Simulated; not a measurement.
# The complex V_Sr-S_Cl in SrCl2 (Fm-3m) at charge 0

One charge state (0) of a complex in SrCl2 (Fm-3m), run in a cell of 54 host atoms with 1 site emptied and S put on another atom's site.

Method: plane-wave PAW DFT, PBEsol; relaxation and single points of a defect supercell.

## (1) The structure

The cell holds 53 atoms: 17 Sr, 35 Cl and 1 S. Cell: a = 9.769 Å, b = 14.653 Å, c = 14.653 Å, α = 60.0°, β = 60.0°, γ = 60.0°. It derives from SrCl2 (space group Fm-3m). Nearest the centre at fractional (0.438, 0.292, 0.625): S5 at 1.50 Å, Cl36 at 2.86 Å, Cl42 at 2.86 Å, Cl18 at 2.86 Å, Cl8 at 3.76 Å, Sr34 at 3.76 Å, Cl32 at 3.76 Å, Sr40 at 3.76 Å.

Known beforehand: the electronic dielectric constant, 3.02, and the static one, 7.80, from a response run on this crystal (DFPT, PBEsol) at that run's own cell.

The cell's shortest repeat is 9.8 Å.

Spin is on, and the cell's moment is fixed at 1 μB.

## (2) Relaxing the atoms, PBEsol

Each atom starts 0.05 Å or so off its site in a random direction: a symmetric start keeps its symmetry, and would miss off-centre moves and Jahn–Teller distortions. Forces are taken at one point at (¼, ¼, ¼). The electron count is odd, so at least one spin is unpaired; this run locks the moment at 1 μB.

q0_M1.relax/input.yaml

```yaml
crystal:
  lattice:
    - [0.0, 6.90765922, 6.90765922]
    - [10.36148883, 0.0, 10.36148883]
    - [10.36148883, 10.36148883, 0.0]
  atoms:
    - { symbol: Sr, position: [0.0, 0.0, 0.0] }
    - { symbol: Cl, position: [0.375, 0.25, 0.25] }
    - { symbol: Cl, position: [0.125, 0.08333333, 0.08333333] }
    - { symbol: Sr, position: [0.0, 0.0, 0.33333333] }
    - { symbol: S, position: [0.375, 0.25, 0.58333333] }
    - { symbol: Cl, position: [0.125, 0.08333333, 0.41666667] }
    - { symbol: Sr, position: [0.0, 0.0, 0.66666667] }
    - { symbol: Cl, position: [0.375, 0.25, 0.91666667] }
    - { symbol: Cl, position: [0.125, 0.08333333, 0.75] }
    - { symbol: Sr, position: [0.0, 0.33333333, 0.0] }
    - { symbol: Cl, position: [0.375, 0.58333333, 0.25] }
    - { symbol: Cl, position: [0.125, 0.41666667, 0.08333333] }
    - { symbol: Sr, position: [0.0, 0.33333333, 0.33333333] }
    - { symbol: Cl, position: [0.375, 0.58333333, 0.58333333] }
    - { symbol: Cl, position: [0.125, 0.41666667, 0.41666667] }
    - { symbol: Sr, position: [0.0, 0.33333333, 0.66666667] }
    - { symbol: Cl, position: [0.375, 0.58333333, 0.91666667] }
    - { symbol: Cl, position: [0.125, 0.41666667, 0.75] }
    - { symbol: Sr, position: [0.0, 0.66666667, 0.0] }
    - { symbol: Cl, position: [0.375, 0.91666667, 0.25] }
    - { symbol: Cl, position: [0.125, 0.75, 0.08333333] }
    - { symbol: Sr, position: [0.0, 0.66666667, 0.33333333] }
    - { symbol: Cl, position: [0.375, 0.91666667, 0.58333333] }
    - { symbol: Cl, position: [0.125, 0.75, 0.41666667] }
    - { symbol: Sr, position: [0.0, 0.66666667, 0.66666667] }
    - { symbol: Cl, position: [0.375, 0.91666667, 0.91666667] }
    - { symbol: Cl, position: [0.125, 0.75, 0.75] }
    - { symbol: Sr, position: [0.5, 0.0, 0.0] }
    - { symbol: Cl, position: [0.875, 0.25, 0.25] }
    - { symbol: Cl, position: [0.625, 0.08333333, 0.08333333] }
    - { symbol: Sr, position: [0.5, 0.0, 0.33333333] }
    - { symbol: Cl, position: [0.875, 0.25, 0.58333333] }
    - { symbol: Cl, position: [0.625, 0.08333333, 0.41666667] }
    - { symbol: Sr, position: [0.5, 0.0, 0.66666667] }
    - { symbol: Cl, position: [0.875, 0.25, 0.91666667] }
    - { symbol: Cl, position: [0.625, 0.08333333, 0.75] }
    - { symbol: Sr, position: [0.5, 0.33333333, 0.0] }
    - { symbol: Cl, position: [0.875, 0.58333333, 0.25] }
    - { symbol: Cl, position: [0.625, 0.41666667, 0.08333333] }
    - { symbol: Sr, position: [0.5, 0.33333333, 0.33333333] }
    - { symbol: Cl, position: [0.875, 0.58333333, 0.58333333] }
    - { symbol: Cl, position: [0.625, 0.41666667, 0.41666667] }
    - { symbol: Cl, position: [0.875, 0.58333333, 0.91666667] }
    - { symbol: Cl, position: [0.625, 0.41666667, 0.75] }
    - { symbol: Sr, position: [0.5, 0.66666667, 0.0] }
    - { symbol: Cl, position: [0.875, 0.91666667, 0.25] }
    - { symbol: Cl, position: [0.625, 0.75, 0.08333333] }
    - { symbol: Sr, position: [0.5, 0.66666667, 0.33333333] }
    - { symbol: Cl, position: [0.875, 0.91666667, 0.58333333] }
    - { symbol: Cl, position: [0.625, 0.75, 0.41666667] }
    - { symbol: Sr, position: [0.5, 0.66666667, 0.66666667] }
    - { symbol: Cl, position: [0.875, 0.91666667, 0.91666667] }
    - { symbol: Cl, position: [0.625, 0.75, 0.75] }
  host:
    repeats: [2, 3, 3]
    atoms:
      - { symbol: Sr, position: [0.0, 0.0, 0.0] }
      - { symbol: Cl, position: [0.75, 0.75, 0.75] }
      - { symbol: Cl, position: [0.25, 0.25, 0.25] }
basis:
  ecutwfc: 420
  xc_grid: 2
hamiltonian:
  xc: pbesol
kpoints:
  mp_grid: { grid: [1, 1, 1], shift: [0.25, 0.25, 0.25] }
magnetization:
  spin_polarized: true
  initial_magnetization: 1
  spin_locking: { lock_magnetization: hard }
scf:
  occupations: { method: fixed }
  max_iter: 80
output:
  forces: true
  charged_corrections:
    epsilon: 3.02
    static_epsilon: 7.8
    defect_position: [0.4375, 0.291667, 0.625]
relax:
  f_tol: 0.02
  max_steps: 80
  random_displacement: { amplitude: 0.05, seed: 4153 }
checkpoint:
  write: "../q0_M1.relax.run"
  compress: false
  write_wavefunctions: true
  write_every: 100000
```

Started as:

```
$ dft run input.yaml --threads 4 --pin off --max-ram 14131MiB --backend cpu --events-out ev --progress --plain --runs-dir out
```

Numbers of over 12 decimals in the logs are rounded to 6 here.

The program printed:

```text
[... repeated set-up lines and file paths are left out, and long positions are rounded to six places ...]
Engine: dft, x86_64-unknown-linux-gnu
Pseudopotentials: kind: paw
Pseudopotential: Sr, paw, valence charge 10, recommended cutoff 420 eV (normal), Sr.paw
Pseudopotential: Cl, paw, valence charge 7, recommended cutoff 420 eV (normal), Cl.paw
Pseudopotential: S, paw, valence charge 6, recommended cutoff 420 eV (normal), S.paw
Functional definition: PBEsol
  exchange = pbesol_x
  correlation = pbesol_c
Crystal: 53 atoms, lattice volume = 1483.219 Å³
Basis set: ecut = 420 eV, 29085 PW (Γ), exchange–correlation on 144×200×200 points (8 copies of the dense FFT grid, shifted against one another)
Bands: 264, of which v1, the nominal top of the filled ones, is band 211 counted from 1 (210 counted from 0)
Symmetry: 1 space group operations
k-points: 1
Non-local potential: Sr, projectors of the file, l = 0: 3, l = 1: 2, l = 2: 2
Non-local potential: Cl, projectors of the file, l = 0: 2, l = 1: 2, l = 2: 2
Non-local potential: S, projectors of the file, l = 0: 2, l = 1: 2, l = 2: 2
PAW form: soft (Blöchl's): semilocal exchange-correlation on the pseudo side does not see the compensation charge
PAW frozen core: Sr, regenerated for the run's functional, and the local potential with it (the file was generated under x = pbe(κ = 0.804, μ = 0.219515), c = pbe(β = 0.066725))
PAW frozen core: Cl, regenerated for the run's functional, and the local potential with it (the file was generated under x = pbe(κ = 0.804, μ = 0.219515), c = pbe(β = 0.066725))
PAW frozen core: S, regenerated for the run's functional, and the local potential with it (the file was generated under x = pbe(κ = 0.804, μ = 0.219515), c = pbe(β = 0.066725))
PAW one-centre angular grid: Sr, 110 points (default); XC on 64 Gauss nodes
PAW one-centre angular grid: Cl, 110 points (default); XC on 64 Gauss nodes
PAW one-centre angular grid: S, 110 points (default); XC on 64 Gauss nodes
Initial density: superposition of atomic densities (chi_scale 0.1, normalization cell, long waves kept (reshape's long-wave potential 0.30 eV rms))
Starting moments: Σ|m| = 1 μB on 53 of 53 sites
Initial wavefunctions: pseudopotential atomic-orbital guess
Functional: x = pbesol(κ = 0.804, μ = 0.123457), c = pbesol(β = 0.046)
SCF iter   1: F=—  HF=-97530.131709 eV  |F-HF|=—  |Δ(HF+E_count)|=         —  Δρ=2.51e-2 (↑2.36e-2 ↓2.51e-2)  dr2=8.56e1  dr2_m=8.52e-2  M=1.000 μB ∫|m|=1.029 μB  β_m=0.30  ethr=3.10e-3  ⟨swp⟩=10.0  Hψ=2032  notcnv=0  defer=100
preconditioner: auto → Resta (q_TF=auto, 2.212 Å⁻¹)  ε∞=3.8  [insulator: Δε(μ)=0.020 eV  Ē_g=9.756 eV  n_scr=280 (ndim 8)  ℏωp=16.3 eV  f_vac=0.020  ε∞_Penn≈3.8]
spin=Collinear: Resta preconditioning applied to the charge; magnetization (m = ρ↑ − ρ↓) channel mixes plain (no charge-response kernel on spin).
SCF iter   2: F=—  HF=-97514.028329 eV  |F-HF|=—  |Δ(HF+E_count)|=    1.61e1  Δρ=1.57e-2 (↑1.44e-2 ↓1.57e-2)  dr2=2.97e1  dr2_m=7.87e-2  M=1.000 μB ∫|m|=1.045 μB  β_m=0.40  ethr=3.10e-3  ⟨swp⟩=4.5  Hψ=949  notcnv=0  defer=102
SCF iter   3: F=—  HF=-97506.723010 eV  |F-HF|=—  |Δ(HF+E_count)|=    7.31e0  Δρ=1.12e-2 (↑9.09e-3 ↓1.12e-2)  dr2=1.93e1  dr2_m=8.81e-2  M=1.000 μB ∫|m|=1.103 μB  β_m=0.46  ethr=3.10e-3  ⟨swp⟩=4.0  Hψ=1069  notcnv=0  defer=102
SCF iter   4: F=—  HF=-97504.579016 eV  |F-HF|=—  |Δ(HF+E_count)|=    2.14e0  Δρ=1.07e-2 (↑6.17e-3 ↓1.07e-2)  dr2=1.17e1  dr2_m=1.94e-1  M=1.000 μB ∫|m|=1.119 μB  β_m=0.48  ethr=3.10e-3  ⟨swp⟩=3.5  Hψ=717  notcnv=0  defer=102
SCF iter   5: F=—  HF=-97503.670497 eV  |F-HF|=—  |Δ(HF+E_count)|=   9.09e-1  Δρ=7.50e-3 (↑4.47e-3 ↓7.50e-3)  dr2=4.23e0  dr2_m=8.96e-2  M=1.000 μB ∫|m|=1.116 μB  β_m=0.44  ethr=2.78e-3  ⟨swp⟩=3.0  Hψ=679  notcnv=0  defer=103
SCF iter   6: F=—  HF=-97503.346856 eV  |F-HF|=—  |Δ(HF+E_count)|=   3.24e-1  Δρ=6.68e-3 (↑3.12e-3 ↓6.68e-3)  dr2=2.94e0  dr2_m=9.20e-2  M=1.000 μB ∫|m|=1.368 μB  β_m=0.46  ethr=1.00e-3  ⟨swp⟩=2.5  Hψ=569  notcnv=0  defer=103
SCF iter   7: F=—  HF=-97503.455606 eV  |F-HF|=—  |Δ(HF+E_count)|=   1.09e-1  Δρ=7.29e-3 (↑5.71e-3 ↓7.29e-3)  dr2=8.16e0  dr2_m=7.88e-2  M=1.000 μB ∫|m|=1.287 μB  β_m=0.42  ethr=6.98e-4  ⟨swp⟩=2.0  Hψ=549  notcnv=0  defer=103  recentre
SCF iter   8: F=—  HF=-97503.415411 eV  |F-HF|=—  |Δ(HF+E_count)|=   4.02e-2  Δρ=5.18e-3 (↑2.79e-3 ↓5.18e-3)  dr2=2.18e0  dr2_m=7.70e-2  M=1.000 μB ∫|m|=1.380 μB  β_m=0.37  ethr=6.98e-4  ⟨swp⟩=2.0  Hψ=524  notcnv=0  defer=103
SCF iter   9: F=—  HF=-97503.366297 eV  |F-HF|=—  |Δ(HF+E_count)|=   4.91e-2  Δρ=4.20e-3 (↑4.20e-3 ↓2.79e-3)  dr2=1.05e0  dr2_m=6.79e-2  M=1.000 μB ∫|m|=1.824 μB  β_m=0.68  ethr=5.19e-4  ⟨swp⟩=1.5  Hψ=548  notcnv=0  defer=103
SCF iter  10: F=—  HF=-97503.417372 eV  |F-HF|=—  |Δ(HF+E_count)|=   5.11e-2  Δρ=3.49e-3 (↑2.48e-3 ↓3.49e-3)  dr2=6.11e-1  dr2_m=7.57e-2  M=1.000 μB ∫|m|=1.975 μB  β_m=0.41  ethr=2.48e-4  ⟨swp⟩=2.0  Hψ=726  notcnv=0  defer=103
SCF iter  11: F=—  HF=-97503.509366 eV  |F-HF|=—  |Δ(HF+E_count)|=   9.20e-2  Δρ=3.20e-3 (↑3.13e-3 ↓3.20e-3)  dr2=4.61e-1  dr2_m=9.20e-2  M=1.000 μB ∫|m|=2.654 μB  β_m=0.35  ethr=1.45e-4  ⟨swp⟩=2.5  Hψ=662  notcnv=0  defer=103
SCF iter  12: F=—  HF=-97503.589663 eV  |F-HF|=—  |Δ(HF+E_count)|=   8.03e-2  Δρ=2.59e-3 (↑2.59e-3 ↓1.93e-3)  dr2=3.79e-1  dr2_m=3.38e-2  M=1.000 μB ∫|m|=2.845 μB  β_m=0.51  ethr=1.10e-4  ⟨swp⟩=2.5  Hψ=725  notcnv=0  defer=103
SCF iter  13: F=—  HF=-97503.640119 eV  |F-HF|=—  |Δ(HF+E_count)|=   5.05e-2  Δρ=5.32e-3 (↑5.32e-3 ↓1.75e-3)  dr2=1.33e0  dr2_m=1.00e-1  M=1.000 μB ∫|m|=2.913 μB  β_m=0.37  ethr=9.00e-5  ⟨swp⟩=3.0  Hψ=677  notcnv=0  defer=103  recentre
SCF iter  14: F=—  HF=-97503.571695 eV  |F-HF|=—  |Δ(HF+E_count)|=   6.84e-2  Δρ=1.35e-3 (↑7.13e-4 ↓1.35e-3)  dr2=8.20e-2  dr2_m=6.23e-3  M=1.000 μB ∫|m|=2.785 μB  β_m=0.42  ethr=9.00e-5  ⟨swp⟩=3.0  Hψ=731  notcnv=0  defer=103
SCF iter  15: F=—  HF=-97503.564877 eV  |F-HF|=—  |Δ(HF+E_count)|=   6.82e-3  Δρ=1.05e-3 (↑4.53e-4 ↓1.05e-3)  dr2=2.64e-2  dr2_m=4.97e-3  M=1.000 μB ∫|m|=2.757 μB  β_m=0.55  ethr=1.95e-5  ⟨swp⟩=2.0  Hψ=657  notcnv=0  defer=103
SCF iter  16: F=—  HF=-97503.569568 eV  |F-HF|=—  |Δ(HF+E_count)|=   4.69e-3  Δρ=5.39e-4 (↑4.59e-4 ↓5.39e-4)  dr2=1.74e-2  dr2_m=1.78e-3  M=1.000 μB ∫|m|=2.780 μB  β_m=0.69  ethr=6.28e-6  ⟨swp⟩=3.0  Hψ=664  notcnv=0  defer=103
SCF iter  17: F=—  HF=-97503.570513 eV  |F-HF|=—  |Δ(HF+E_count)|=   9.46e-4  Δρ=6.79e-4 (↑6.79e-4 ↓4.53e-4)  dr2=3.15e-2  dr2_m=1.78e-3  M=1.000 μB ∫|m|=2.758 μB  β_m=0.55  ethr=4.13e-6  ⟨swp⟩=3.0  Hψ=672  notcnv=0  defer=103
[...]
relax step  16: F+E_penalty+E_count = -97506.36991481 eV  Δ(F+E_penalty+E_count) = -3.652e-2 eV  max|allowed force component| = 2.492e-1 eV/Å  Δτ_max = 0.1954 Å  (7 SCF iters, dr2 threshold 2.01e-5 eV, accepted)
relax step  17: F+E_penalty+E_count = -97506.40206945 eV  Δ(F+E_penalty+E_count) = -3.215e-2 eV  max|allowed force component| = 3.080e-1 eV/Å  Δτ_max = 0.1951 Å  (6 SCF iters, dr2 threshold 2.92e-5 eV, accepted)
relax step  18: F+E_penalty+E_count = -97506.42125669 eV  Δ(F+E_penalty+E_count) = -1.919e-2 eV  max|allowed force component| = 1.724e-1 eV/Å  Δτ_max = 0.1947 Å  (6 SCF iters, dr2 threshold 9.49e-5 eV, accepted)
relax step  19: F+E_penalty+E_count = -97506.43279802 eV  Δ(F+E_penalty+E_count) = -1.154e-2 eV  max|allowed force component| = 9.337e-2 eV/Å  Δτ_max = 0.0411 Å  (6 SCF iters, dr2 threshold 9.31e-6 eV, accepted)
relax step  20: F+E_penalty+E_count = -97506.43649562 eV  Δ(F+E_penalty+E_count) = -3.698e-3 eV  max|allowed force component| = 1.088e-1 eV/Å  Δτ_max = 0.0936 Å  (7 SCF iters, dr2 threshold 2.56e-6 eV, accepted)
relax step  21: F+E_penalty+E_count = -97506.44029386 eV  Δ(F+E_penalty+E_count) = -3.798e-3 eV  max|allowed force component| = 4.299e-2 eV/Å  Δτ_max = 0.0316 Å  (6 SCF iters, dr2 threshold 3.47e-6 eV, accepted)
relax step  22: F+E_penalty+E_count = -97506.44132814 eV  Δ(F+E_penalty+E_count) = -1.034e-3 eV  max|allowed force component| = 2.284e-2 eV/Å  Δτ_max = 0.0247 Å  (7 SCF iters, accepted)
SCF iter   1: F=—  HF=-97506.441645 eV  |F-HF|=—  |Δ(HF+E_count)|=         —  Δρ=2.72e-4 (↑2.34e-4 ↓2.72e-4)  dr2=2.62e-3  dr2_m=3.01e-4  M=1.000 μB ∫|m|=1.071 μB  β_m=0.30  ethr=8.92e-6  ⟨swp⟩=6.0  Hψ=1226  notcnv=0  defer=103
SCF iter   2: F=—  HF=-97506.441352 eV  |F-HF|=—  |Δ(HF+E_count)|=   2.94e-4  Δρ=1.90e-4 (↑1.64e-4 ↓1.90e-4)  dr2=9.90e-4  dr2_m=1.68e-4  M=1.000 μB ∫|m|=1.071 μB  β_m=0.56  ethr=6.22e-7  ⟨swp⟩=2.0  Hψ=780  notcnv=0  defer=103
SCF iter   3: F=—  HF=-97506.441358 eV  |F-HF|=—  |Δ(HF+E_count)|=   5.97e-6  Δρ=3.96e-5 (↑3.61e-5 ↓3.96e-5)  dr2=2.90e-5  dr2_m=1.08e-5  M=1.000 μB ∫|m|=1.071 μB  β_m=0.67  ethr=2.35e-7  ⟨swp⟩=2.5  Hψ=825  notcnv=0  defer=102
SCF iter   4: F=—  HF=-97506.441672 eV  |F-HF|=—  |Δ(HF+E_count)|=   3.14e-4  Δρ=8.63e-6 (↑8.39e-6 ↓8.63e-6)  dr2=2.76e-6  dr2_m=5.17e-7  M=1.000 μB ∫|m|=1.071 μB  β_m=0.72  ethr=6.89e-9  ⟨swp⟩=3.0  Hψ=823  notcnv=0  defer=94
SCF iter   5: F=—  HF=-97506.441673 eV  |F-HF|=—  |Δ(HF+E_count)|=   1.47e-6  Δρ=2.56e-6 (↑2.51e-6 ↓2.56e-6)  dr2=3.34e-7  dr2_m=2.43e-8  M=1.000 μB ∫|m|=1.071 μB  β_m=0.80  ethr=6.55e-10  ⟨swp⟩=2.0  Hψ=821  notcnv=0  defer=94
iter 6 did not close the SCF: its close was put off for a magnetic moment that had not settled (scf_convergence_deferred on its scf_iter line)
SCF iter   6: F=-97506.441673 eV  HF=-97506.441673 eV  |F-HF|=3.68e-9  |Δ(HF+E_count)|=   2.09e-7  Δρ=9.78e-7 (↑7.68e-7 ↓9.78e-7)  dr2=6.94e-8  dr2_m=2.27e-9  M=1.000 μB ∫|m|=1.071 μB  β_m=0.81  ethr=2.38e-11  ⟨swp⟩=5.0  Hψ=1595  notcnv=0
SCF iter   7: F=-97506.441673 eV  HF=-97506.441673 eV  |F-HF|=3.07e-9  |Δ(HF+E_count)|=   3.04e-8  Δρ=2.74e-7 (↑2.50e-7 ↓2.74e-7)  dr2=6.08e-9  dr2_m=2.29e-10  M=1.000 μB ∫|m|=1.071 μB  ethr=1.65e-11  ⟨swp⟩=2.0  Hψ=1569  notcnv=0
SCF 23 converged in 7 iterations: F = -97506.441673 eV  dr2 = 6.08e-9
relax step  23: F+E_penalty+E_count = -97506.44167348 eV  Δ(F+E_penalty+E_count) = -3.453e-4 eV  max|allowed force component| = 9.636e-3 eV/Å  Δτ_max = 0.0240 Å  (7 SCF iters, accepted)
NSCF: frozen V_eff on 1 k-points
the band table was solved once a step of the walk had ended and its energy, with any forces and stress, was formed, with the checks that follow a solve (2756 applications of the Hamiltonian). They found nothing against the state; [...]
SCF converged after 7 iterations
Stability checked in part: among states of this total moment the steps that led to this state did not find it unstable. No probe was made; neither looks for a lower state of another moment (fixed_total_moment; see scf.lower_state_search)
Magnetization: 1.0000 μB (211.0000 up, 210.0000 down)
Absolute magnetization: 1.0681 μB (∫|ρ↑−ρ↓|, with the PAW one-centre terms)
Spin contamination: 0.0025 ħ² per cell (⟨S²⟩ above its minimum at these occupations)
Per-site moments (μB) at R_I (Å): [(7.737519642992194e-5, 1.213015), (3.2415981996607586e-5, 1.228727), (7.406093554409465e-5, 1.211854), [... 50 left out ...]
Free energy (F): -97506.441673 eV
Harris-Foulkes:  -97506.441673 eV  (|F-HF|=3.07e-9)
Internal energy: -97506.441673 eV  (E = F + TS)
E sigma→0 (E₀):  -97506.441673 eV
Fermi energy:    3.981537 (↑ 3.762868, ↓ 3.981537) eV
--- Per-component energies (eV) ---
  E_band       = -2550.501634
  E_kinetic    = 9919.117124
  E_local      = -20860.255465  (includes V_loc(G=0)·N_el)
  E_nonlocal   = 4498.671688
  E_hartree    = 5806.904806
  E_xc         = -6738.633102
  E_vxc        = -7101.170863  (∫ρ·V_xc dr)
  E_paw        = -68005.113319  (= ΣΔE_a)
  E_vpaw       = -620.675920  (= ΣTr[D̂ρ^β])
  E_aug_tail   = 0.003264  (compensation charges beyond the density's cutoff)
  E_ewald      = -22132.227648
  E_core_change = 5.090979  (= ΣΔE_core)
  E_smearing   = -0.000000  (= −TS)
  E_closure    = -0.000000  (closes the sum)
  Σ components = -97506.441673   (vs F -97506.441673, Δ=0.00e0)
--- Forces (eV/Å), atoms counted from 1 ---
  atom   1  Sr     0.00001343     0.00038606     0.00091381
  atom   2  Cl    -0.00057665     0.00013874     0.00107093
  [... 2 atoms left out ...]
  atom   5  S      0.00963588     0.00194140     0.00011751
  [... 2 atoms left out ...]
  atom   8  Cl     0.00042108     0.00037484     0.00060776
  [... 5 atoms left out ...]
  atom  14  Cl    -0.00095819    -0.00041710     0.00006292
  [... 1 atom left out ...]
  atom  16  Sr     0.00019218     0.00392632     0.00292199
  [... 1 atom left out ...]
  atom  18  Cl    -0.00604504     0.00484535    -0.00383038
  [... 13 atoms left out ...]
  atom  32  Cl    -0.00049098     0.00030969     0.00064818
  [... 1 atom left out ...]
  atom  34  Sr     0.00087227    -0.00131003    -0.00390403
  [... 1 atom left out ...]
  atom  36  Cl    -0.00277185    -0.00029631     0.00037973
  [... 3 atoms left out ...]
  atom  40  Sr    -0.00064615     0.00169805     0.00143959
  [... 1 atom left out ...]
  atom  42  Cl     0.00101997    -0.00262980    -0.00041549
  [... 11 atoms left out ...]
  max |Σ_I F_I| component: 1.75e-5 eV/Å
--- Band table (eV) ---
  k-point 0 ↑: bands = ["-29.7098", "-29.6976", "-29.6906", "-29.6876", [... 256 left out ...] "10.3402", "10.3760", "10.4091", "10.4293"]
  k-point 0 ↓: bands = ["-29.7098", "-29.6975", "-29.6906", "-29.6882", [... 256 left out ...] "10.3426", "10.3804", "10.4131", "10.4313"]
--- Relaxed structure (23 steps of the walk, 22 accepted, 0 SCFs on fresh bases) ---
  F+E_penalty+E_count = -97506.44167348 eV   max|allowed force component| = 9.636e-3 eV/Å
  atoms:
    - { symbol: Sr, position: [-0.003258, 0.003302, -0.000582] }
    - { symbol: Cl, position: [0.370640, 0.253005, 0.247274] }
    [... 2 atoms left out ...]
    - { symbol: S, position: [0.447501, 0.248703, 0.660025] }
    [... 2 atoms left out ...]
    - { symbol: Cl, position: [0.359504, 0.246196, 0.925320] }
    [... 5 atoms left out ...]
    - { symbol: Cl, position: [0.358703, 0.598204, 0.581066] }
    [... 1 atom left out ...]
    - { symbol: Sr, position: [-0.052530, 0.334142, 0.667471] }
    [... 1 atom left out ...]
    - { symbol: Cl, position: [0.217622, 0.378880, 0.661220] }
    [... 13 atoms left out ...]
    - { symbol: Cl, position: [0.869096, 0.242468, 0.578739] }
    [... 1 atom left out ...]
    - { symbol: Sr, position: [0.499851, -0.004024, 0.671644] }
    [... 1 atom left out ...]
    - { symbol: Cl, position: [0.633471, 0.066945, 0.755910] }
    [... 3 atoms left out ...]
    - { symbol: Sr, position: [0.501787, 0.342405, 0.319131] }
    [... 1 atom left out ...]
    - { symbol: Cl, position: [0.615655, 0.414222, 0.411329] }
    [... 11 atoms left out ...]
```

Wall time 8.8 min (4 threads of Intel Xeon Platinum 8488C (Sapphire Rapids), shared host); peak memory 4.2 GiB.

The steps of the relaxation (22 of 23):

| step | energy less that of the first step (eV) | largest force component (eV/Å) |
| --- | --- | --- |
| 1 | 0.0000 | 0.6800 |
| 2 | -0.6254 | 0.2899 |
| 3 | -0.8158 | 0.2321 |
| 4 | -1.0555 | 0.6061 |
| 5 | -1.4876 | 1.3816 |
| 6 | -2.2345 | 1.1091 |
| 7 | -1.7363 | 7.1736 |
| 8 | -2.4399 | 0.6754 |
| 9 | -2.5585 | 0.4730 |
| 10 | -2.6096 | 0.3200 |
| 11 | -2.6547 | 0.1925 |
| 13 | -2.6998 | 0.3965 |
| 14 | -2.7193 | 0.3013 |
| 15 | -2.7632 | 0.2068 |
| 16 | -2.7997 | 0.2492 |
| 17 | -2.8319 | 0.3080 |
| 18 | -2.8511 | 0.1724 |
| 19 | -2.8626 | 0.0934 |
| 20 | -2.8663 | 0.1088 |
| 21 | -2.8701 | 0.0430 |
| 22 | -2.8711 | 0.0228 |
| 23 | -2.8715 | 0.0096 |

Relaxation step 7 was tried and not accepted.

The atoms that moved most (Å, from the sites as typed, ahead of the random displacement):

| atom | dx | dy | dz | length |
| --- | --- | --- | --- | --- |
| S5 | 0.781 | 1.296 | 0.488 | 1.590 |
| Cl18 | -1.311 | -0.280 | 0.249 | 1.364 |
| Sr16 | 0.017 | -0.354 | -0.353 | 0.501 |
| Cl43 | -0.305 | -0.016 | 0.005 | 0.305 |
| Cl33 | 0.255 | -0.046 | -0.007 | 0.259 |
| Cl44 | 0.135 | -0.107 | -0.100 | 0.199 |
| Cl36 | -0.108 | 0.120 | -0.110 | 0.196 |
| Cl14 | 0.131 | -0.136 | 0.043 | 0.193 |

The largest force component ends at 0.0096 eV/Å, within the tolerance of 0.02 eV/Å. The energy fell by 2.87 eV, counted from the randomly displaced start.

The atoms nearest to the centre after the run:

| atom | distance (Å) |
| --- | --- |
| S5 | 0.579 |
| Cl18 | 1.823 |
| Cl42 | 2.848 |
| Cl36 | 3.040 |
| Cl32 | 3.653 |
| Sr34 | 3.798 |
| Cl8 | 3.823 |
| Cl14 | 3.915 |
| Sr40 | 3.919 |

Among the atoms that came to bonding distance: Cl18–S5 2.10 Å (from 3.45).

[end of part 1 of 2]

[Logs are printed without paths, hosts, clocks, repeated set-up lines and the standing remarks that a program may print on its own settings, such as how far it seeks lower states.]

[Hosts, paths, dates, database ids (printed as entryN), source tags and the programs' standing remarks are cut or masked in the printed files.]

[A defect's name tells the site on which it was built; relaxed atoms can leave that site.]

[For some hosts the program warned that the k-mesh of the response run may be too coarse for force constants and the static dielectric constant; such warnings are not shown here.]
